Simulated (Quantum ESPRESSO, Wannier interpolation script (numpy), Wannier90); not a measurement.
# Fe: cost and accuracy of the Hall conductivities, part 2 of 3

Aim: repeat the whole chain for Fe with tighter settings, and see what each step buys.

Quantum ESPRESSO and Wannier90; PBE, plane waves, spinors with spin–orbit coupling; Wannier interpolation.

So far. Step 6 (Berry-phase sums): On the meshes from coarse to fine the spin Hall component z:xy at 300 K reads 38, 66 and 46 (hbar/e) S/cm. The last step changes it by about 44 %, so the sum is not converged.

## 7. SCF on spinors, Quantum ESPRESSO

Level of this step: PBE plane-wave DFT on spinors with spin-orbit coupling, PseudoDojo norm-conserving fully relativistic potentials (Quantum ESPRESSO).

The chain is run anew with the cutoff, the self-consistent mesh, the Wannier mesh and the top of the frozen window raised together, so their effects aren't told apart.

Starting order: parallel moments, majority spin along (0.00, 0.00, 1.00).

The input, scf.in:

```
&control
  calculation = 'scf', prefix = 'w', outdir = './tmp', pseudo_dir = './pseudo'
/
&system
  ibrav = 0, nat = 1, ntyp = 1
  ecutwfc = 77
  occupations = 'smearing', smearing = 'fd', degauss = 0.003675
  nbnd = 29
  noncolin = .true., lspinorb = .true.
  starting_magnetization(1) = 0.262, angle1(1) = 0.0000, angle2(1) = 0.0000
/
&electrons
  conv_thr = 1e-09, mixing_beta = 0.4, mixing_mode = 'plain', electron_maxstep = 100
/
CELL_PARAMETERS angstrom
 -1.42016333 1.42016333 1.42016333
 1.42016333 -1.42016333 1.42016333
 1.42016333 1.42016333 -1.42016333
ATOMIC_SPECIES
 Fe 1.0 Fe.upf
ATOMIC_POSITIONS crystal
 Fe 0.00000000 0.00000000 0.00000000
K_POINTS automatic
 10 10 10 0 0 0
```

On the command line:

```bash
$ OMP_NUM_THREADS=1 mpirun -n 8 pw.x -nk 8 -in scf.in > scf.out
```

Output:

```text
[excerpt: banner, timings and solver notes left out]
[banner, memory and clock lines left out]
     bravais-lattice index     =            0
     lattice parameter (alat)  =       4.6483  a.u.
     unit-cell volume          =      77.3164 (a.u.)^3
     number of atoms/cell      =            1
     number of atomic types    =            1
     number of electrons       =        16.00
[...]
xc contribution           =     -35.55158564 Ry
     ewald contribution        =    -173.57322136 Ry
     total magnetization       =    -0.00     0.00     2.17 Bohr mag/cell
     absolute magnetization    =     2.33 Bohr mag/cell
     convergence has been achieved in  14 iterations
     XML data file, charge density, pseudopotentials, collected wavefunctions
                                        0.00s GPU  (     620 calls)
                                        0.00s GPU  (     620 calls)
[key lines of the parts left out:]
!    total energy              =    -250.64259182 Ry
the Fermi energy is    18.3379 ev
```

The job ended after 11 s (8 MPI ranks of Arm Neoverse V2, shared host; 86 s of CPU time).

This step gave:

```yaml
fermi_energy: 18.34 eV
magnetization: 0, 0, 2.17 μB
absolute_magnetization: 2.33 μB
```

The run ends ferromagnetic, in the typed pattern.

Against the run before, the free energy moves by -403 meV an atom.

## 8. Wannier90

Wannier90 is run for this member, with up to 200 localisation steps.

The input, w.win:

```
num_wann = 18
num_bands = 38
exclude_bands = 1-8
dis_win_max = 70.02
dis_froz_max = 21.34
dis_num_iter = 200
dis_conv_tol = 1e-7
dis_mix_ratio = 0.8
num_iter = 200
conv_tol = 1e-6
conv_window = 4
num_print_cycles = 50
guiding_centres = true
spinors = true
spn_formatted = true
write_u_matrices = true
begin projections
f=0.000000,0.000000,0.000000:s;p;d
end projections
begin unit_cell_cart
ang
 -1.42016333 1.42016333 1.42016333
 1.42016333 -1.42016333 1.42016333
 1.42016333 1.42016333 -1.42016333
end unit_cell_cart
begin atoms_frac
Fe 0.00000000 0.00000000 0.00000000
end atoms_frac
mp_grid = 7 7 7
begin kpoints
 0.0000000000 0.0000000000 0.0000000000
 0.0000000000 0.0000000000 0.1428571429
 0.0000000000 0.0000000000 0.2857142857
 ... (the rest of the uniform mesh)
end kpoints
```

On the command line:

```bash
$ OMP_NUM_THREADS=1 mpirun -n 8 wannier90.x w > wannier90.out
```

Output:

```text
[excerpt: banners, tables of k-points and intermediate centres left out]
                                    SYSTEM
                                    ------
                              Lattice Vectors (Ang)
                    a_1    -1.420163   1.420163   1.420163
                    a_2     1.420163  -1.420163   1.420163
                    a_3     1.420163   1.420163  -1.420163
                   Unit Cell Volume:      11.45710  (Ang^3)
                        Reciprocal-Space Vectors (Ang^-1)
                    b_1     0.000000   2.212135   2.212135
[...]
 All done: wannier90 exiting
```

Numbers from this step:

| Item | Value |
| --- | --- |
| gauge-invariant spread | 9.916 Å² |
| diagonal spread | 4.79e-6 Å² |
| off-diagonal spread | 6.215 Å² |
| total spread | 16.13 Å² |

Interpolated by postw90 (geninterp) along a path through the zone, the model misses the run's bands near the Fermi energy by 6.8 meV r.m.s. (38 meV at most).

## 9. Berry-phase sums

The same sums are made on Wannier90's model.

The input, berry.in:

```
seed = w
model = wannier90
reduce_mesh = true
fermi_energy = 18.33788
temperature = 300
threads = 8
electrons = 8
moments = -0.000 0.000 2.242
meshes = 49 49 49  105 105 105  154 154 154
outer_window = 9.77 70.02
frozen_window = 9.77 21.34
broadening = 0.1
plane = -0.0 -0.5 -0.5  0 1 0  0 0 1
plane_points = 61
node_window = 0.2
node_mesh = 14
```

On the command line:

```bash
$ python berry.py berry.in
```

Output:

```text
Wannier interpolation of Berry-phase quantities

 bands 38, functions 18, k-points 343 (7 7 7), neighbours 12
 states in the outer window: 30 to 37; frozen: 10 to 12
 subspace: Omega_I = 9.9161 A^2 [...]; least singular value of the projections 2.34e-01; [...]; share on the trial orbitals 0.9850
 total spread 16.1308 A^2
   n      centre (A)                     spread (A^2)
   1    0.0000    0.0000    0.0000     1.2827
   2    0.0000    0.0000    0.0000     1.3131
   3    0.0000    0.0000    0.0000     1.4215
   4    0.0000    0.0000    0.0000     1.4590
   5    0.0000    0.0000    0.0000     1.4215
   6    0.0000    0.0000    0.0000     1.4590
[...]
sums are averaged over 16 operations of the point group (8 with time reversal)
 Fermi level of the model for 8 electrons at 300 K: 18.3396 eV (+2 meV from the typed one)
 model ready after 6 s

 anomalous Hall conductivity at the Fermi level (S/cm)
   mesh            T = 0: yz          zx          xy    |  T: yz          zx          xy       seconds   points summed
   49   49   49          0.0         0.0      -806.7  |         0.0         0.0      -762.2       7.3    117649
  105  105  105          0.0         0.0      -815.8  |         0.0         0.0      -744.5       6.1     98784
  154  154  154          0.0         0.0      -747.5  |         0.0         0.0      -744.8      17.5    286062
 mesh 49 49 49: spin Hall z:xy x:yz y:zx     119.7     603.4     584.8; orbital    2080.9    2013.4    2100.0; Nernst   0.000   0.000  -0.118
 mesh 105 105 105: spin Hall z:xy x:yz y:zx     116.9     664.7     668.2; orbital    2028.2    2009.2    2017.6; Nernst   0.000   0.000   0.125
 mesh 154 154 154: spin Hall z:xy x:yz y:zx     111.5     602.8     613.3; orbital    2041.2    2032.7    2036.2; Nernst   0.000   0.000   0.072
 largest part removed by the averaging on the shifted mesh 49 49 49 (noise of model and mesh): ahc 3, shc 201, ohc 54

 at the Fermi level, T = 300 K: states below 8.000, density of states 1.001 /eV a cell
 anomalous Nernst conductivity yz zx xy (A/(m K)):     0.000     0.000     0.072
 plasma energies xx yy zz (eV):    6.460    6.460    6.441
 spin moment of the model (muB):    0.000    0.000    2.228
 orbital moment about the atoms (muB):   0.0000   0.0000   0.0559
 spin Hall conductivity ((hbar/e) S/cm); rows current, columns field
   x         0.0        0.0        0.0
             0.0        0.0      602.8
             0.0     -613.3        0.0
   y         0.0        0.0     -602.8
             0.0        0.0        0.0
           613.3        0.0        0.0
   z         0.0      111.5        0.0
          -111.5        0.0        0.0
             0.0        0.0        0.0
 orbital (atom-centred) Hall conductivity ((hbar/e) S/cm); rows current, columns field
   x         0.0        0.0        0.0
             0.0        0.0     2032.7
             0.0    -2036.2        0.0
   y         0.0        0.0    -2032.7
             0.0        0.0        0.0
          2036.2        0.0        0.0
   z         0.0     2041.2        0.0
         -2041.2        0.0        0.0
             0.0        0.0        0.0
[...]
curvature map on 61 x 61 points: largest |Omega| x y z (A^2)        2.7        2.7       13.6

 touching points of neighbouring bands within 0.2 eV: 17 found (2 s; the search isn't exhaustive)
    k (fractional)              lower band  E-EF (eV)  Chern number
   0.4523  -0.4523   0.2564        7       0.141 line or unresolved
  -0.4523   0.4523   0.2564        7       0.141 line or unresolved
  -0.4720  -0.4720   0.4720        6       0.073       +1
   0.2551  -0.2551   0.4483        7       0.128 line or unresolved
  -0.2551   0.2551   0.4483        7       0.128 line or unresolved
  -0.2617   0.2617  -0.4742        7       0.196 line or unresolved
   0.2617  -0.2617  -0.4742        7       0.196 line or unresolved
   0.4627  -0.4627   0.2593        7       0.171 line or unresolved
  -0.4627   0.4627   0.2593        7       0.171 line or unresolved
   0.4674  -0.4674   0.2603        7       0.182 line or unresolved
  -0.4674   0.4674   0.2603        7       0.182 line or unresolved
  -0.4127   0.4127   0.2391        7      -0.026 line or unresolved
   0.4127  -0.4127   0.2391        7      -0.026 line or unresolved
   0.2605  -0.2605  -0.4679        7       0.183 line or unresolved
  -0.2605   0.2605  -0.4679        7       0.183 line or unresolved
   0.4167  -0.4167   0.2413        7      -0.006 line or unresolved
  -0.4167   0.4167   0.2413        7      -0.006 line or unresolved

 done after 41 s
```

Wall time 41 s (8 threads); peak memory 0.49 GiB.

The model follows the run's bands within 1.5 eV of the Fermi energy to 6.8 meV r.m.s. and 38 meV at worst, inside the 50 and 400 meV that were set as limits.

On the meshes from coarse to fine the Hall conductivity along the spin axis at 300 K reads -762, -744 and -745 S/cm. The last step changes it by under 1 %, so at the Fermi energy the sum has settled for this model.

On the meshes from coarse to fine the spin Hall component z:xy at 300 K reads 120, 117 and 112 (hbar/e) S/cm. The last step changes it by about 5 %, in the same direction as the step before and not much less, so it is still drifting.

## 10. SCF on spinors, Quantum ESPRESSO

The chain is run anew with the cutoff, the self-consistent mesh, the Wannier mesh and the top of the frozen window raised together, so their effects aren't told apart.

Starting order: parallel moments, majority spin along (0.00, 0.00, 1.00).

Changes to scf.in since step 7:

```diff
@@ -5,3 +5,3 @@
   ibrav = 0, nat = 1, ntyp = 1
-  ecutwfc = 77
+  ecutwfc = 90
   occupations = 'smearing', smearing = 'fd', degauss = 0.003675
@@ -23,2 +23,2 @@
 K_POINTS automatic
- 10 10 10 0 0 0
+ 13 13 13 0 0 0
```

On the command line:

```bash
$ OMP_NUM_THREADS=1 mpirun -n 8 pw.x -nk 8 -in scf.in > scf.out
```

Output:

```text
[excerpt: banner, timings and solver notes left out]
[banner, memory and clock lines left out]
     bravais-lattice index     =            0
     lattice parameter (alat)  =       4.6483  a.u.
     unit-cell volume          =      77.3164 (a.u.)^3
     number of atoms/cell      =            1
     number of atomic types    =            1
     number of electrons       =        16.00
[...]
xc contribution           =     -35.56489633 Ry
     ewald contribution        =    -173.57322136 Ry
     total magnetization       =    -0.00    -0.00     2.26 Bohr mag/cell
     absolute magnetization    =     2.40 Bohr mag/cell
     convergence has been achieved in  11 iterations
     XML data file, charge density, pseudopotentials, collected wavefunctions
                                        0.00s GPU  (    1053 calls)
                                        0.00s GPU  (    1053 calls)
[key lines of the parts left out:]
!    total energy              =    -250.64568048 Ry
the Fermi energy is    18.3499 ev
```

Elapsed: 27 s, on 8 MPI ranks; 3.6 min of CPU time.

Numbers from this step:

* Fermi energy: 18.35 eV
* magnetization: 0, 0, 2.26 μB
* absolute magnetization: 2.4 μB

The run ends ferromagnetic, in the typed pattern.

Against the run before, the free energy moves by -42 meV an atom.

## 11. Wannier90

Wannier90 is run for this member, with up to 200 localisation steps.

Changes to w.win since step 8:

```diff
@@ -3,4 +3,4 @@
 exclude_bands = 1-8
-dis_win_max = 70.02
-dis_froz_max = 21.34
+dis_win_max = 68.31
+dis_froz_max = 22.35
 dis_num_iter = 200
@@ -28,7 +28,7 @@
 end atoms_frac
-mp_grid = 7 7 7
+mp_grid = 8 8 8
 begin kpoints
  0.0000000000 0.0000000000 0.0000000000
- 0.0000000000 0.0000000000 0.1428571429
- 0.0000000000 0.0000000000 0.2857142857
+ 0.0000000000 0.0000000000 0.1250000000
+ 0.0000000000 0.0000000000 0.2500000000
  ... (the rest of the uniform mesh)
```

On the command line:

```bash
$ OMP_NUM_THREADS=1 mpirun -n 8 wannier90.x w > wannier90.out
```

Output:

```text
[excerpt: banners, tables of k-points and intermediate centres left out]
                                    SYSTEM
                                    ------
                              Lattice Vectors (Ang)
                    a_1    -1.420163   1.420163   1.420163
                    a_2     1.420163  -1.420163   1.420163
                    a_3     1.420163   1.420163  -1.420163
                   Unit Cell Volume:      11.45710  (Ang^3)
                        Reciprocal-Space Vectors (Ang^-1)
                    b_1     0.000000   2.212135   2.212135
[...]
 All done: wannier90 exiting
```

Read from the output:

```yaml
gauge_invariant_spread: 10.28 Å²
diagonal_spread: 4.34e-6 Å²
off_diagonal_spread: 6.388 Å²
total_spread: 16.67 Å²
```

Interpolated by postw90 (geninterp) along a path through the zone, the model misses the run's bands near the Fermi energy by 3.3 meV r.m.s. (16 meV at most).

(Part 2 of 3 ends here.)

[Logs and program files are shortened in this print: banners, set-up blocks, solver, clock and traceback lines can be left out without a mark of their own.]

[Logs are printed without paths, hosts, clocks, repeated set-up lines and the standing remarks that a program may print on its own settings, such as how far it seeks lower states.]

[Hosts, paths, dates, database ids (printed as entryN), source tags and the programs' standing remarks are cut or masked in the printed files.]

[Where a cell is said to come from a database of computed structures, the database is the Materials Project.]

[Lattice constants of own cells that a recipe calls measured were typed without a cited source.]

[This study's Quantum ESPRESSO runs used version 7.5.]
